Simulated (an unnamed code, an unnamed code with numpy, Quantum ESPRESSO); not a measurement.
## TlBr: Seebeck coefficient, 600 K against p-type doping, fitted and tested on a withheld row

System: TlBr, 1 Tl and 1 Br in the cell, space group Fm-3m. Cell as run: a = 4.538, b = 4.538, c = 4.538 Å, angles 60.0, 60.0, 60.0°, 2 atoms.

Method: DFT LDA, scalar-relativistic, plane waves, PseudoDojo norm-conserving pseudopotentials (Quantum ESPRESSO 7.5 and the unnamed code). Semilocal functionals usually give gaps that are too small, and light masses that are too light along with them. Spin–orbit coupling is left out, which can shift and split bands of the heavier elements. The cutoff lies under the value recommended for these files.

Boltzmann transport in rigid bands with a constant relaxation time, without phonon drag. Mean of the diagonal.

The table, with one value held back:

| p-type doping (cm⁻³) | Seebeck coefficient, 600 K (μV/K) |
| --- | --- |
| 1.000e17 | 756.3 |
| 1.000e18 | ? |
| 3.000e18 | 463.8 |
| 1.000e19 | 361.4 |
| 3.000e19 | 270.5 |
| 1.000e20 | 178.8 |
| 3.000e20 | 111.8 |
| 1.000e21 | 69.2 |

Q: What Seebeck coefficient, 600 K should the row at p-type doping = 1.000e18 cm⁻³ hold? Fit a suitable law to the other rows.

**Law.** For a non-degenerate semiconductor the Seebeck coefficient moves by (k/e) ln 10 = 198 μV/K for each decade of carriers, a straight line in log10 n. Only rows with |S| over 200 μV/K (a picked bound, near the onset of degeneracy) and past any maximum of |S| are used. In symbols, S = c0 + c1 log10 n, with Seebeck coefficient, 600 K in μV/K.

**Fit.** Least squares on 4 rows: the means are 18.4885 for log10 n and 463 for the value; the sums about the means are Sxx = 3.45453 and Sxy = -678.841. So c1 = Sxy/Sxx = -196.508 and c0 = 463 − c1 × 18.4885 = 4096.13.

| p-type doping (cm⁻³) | log10 n | computed | fit | computed − fit |
| --- | --- | --- | --- | --- |
| 1.000e17 | 17 | 756.3 | 755.49 | 0.81 |
| 3.000e18 | 18.477 | 463.8 | 465.25 | -1.45 |
| 1.000e19 | 19 | 361.4 | 362.48 | -1.08 |
| 3.000e19 | 19.477 | 270.5 | 268.74 | 1.76 |

The slope is -197 μV/K a decade, 99 % of the non-degenerate 198.

**Prediction.** At p-type doping = 1.000e18 cm⁻³, log10 n = 18, so the law predicts 558.99 μV/K. The computed value is 558.1 μV/K, 0.89 below the prediction (0.2 % of it). The row lies between fitted rows, so this is an interpolation. The miss is smaller than the rms residual of the fit, 1.32.

Measured cost of this study's runs, whether or not they are used above (unnamed code, LDA, TlBr, 2 atoms, k-mesh 6×6×6, cutoff 843.5 eV), all on 4 threads of Arm Neoverse V2, shared host:

| run | dense mesh | runs | wall time |
| --- | --- | --- | --- |
| SCF | – | 2 | 0.65 to 1.1 s each |
| SCF, dense-mesh levels and bands, from a saved state | 18×18×18 | 1 | 4.9 s |
| SCF and states at listed k-points, from a saved state | – | 1 | 2.6 s |

[Hosts, paths, dates, database ids (printed as entryN), source tags and the programs' standing remarks are cut or masked in the printed files.]
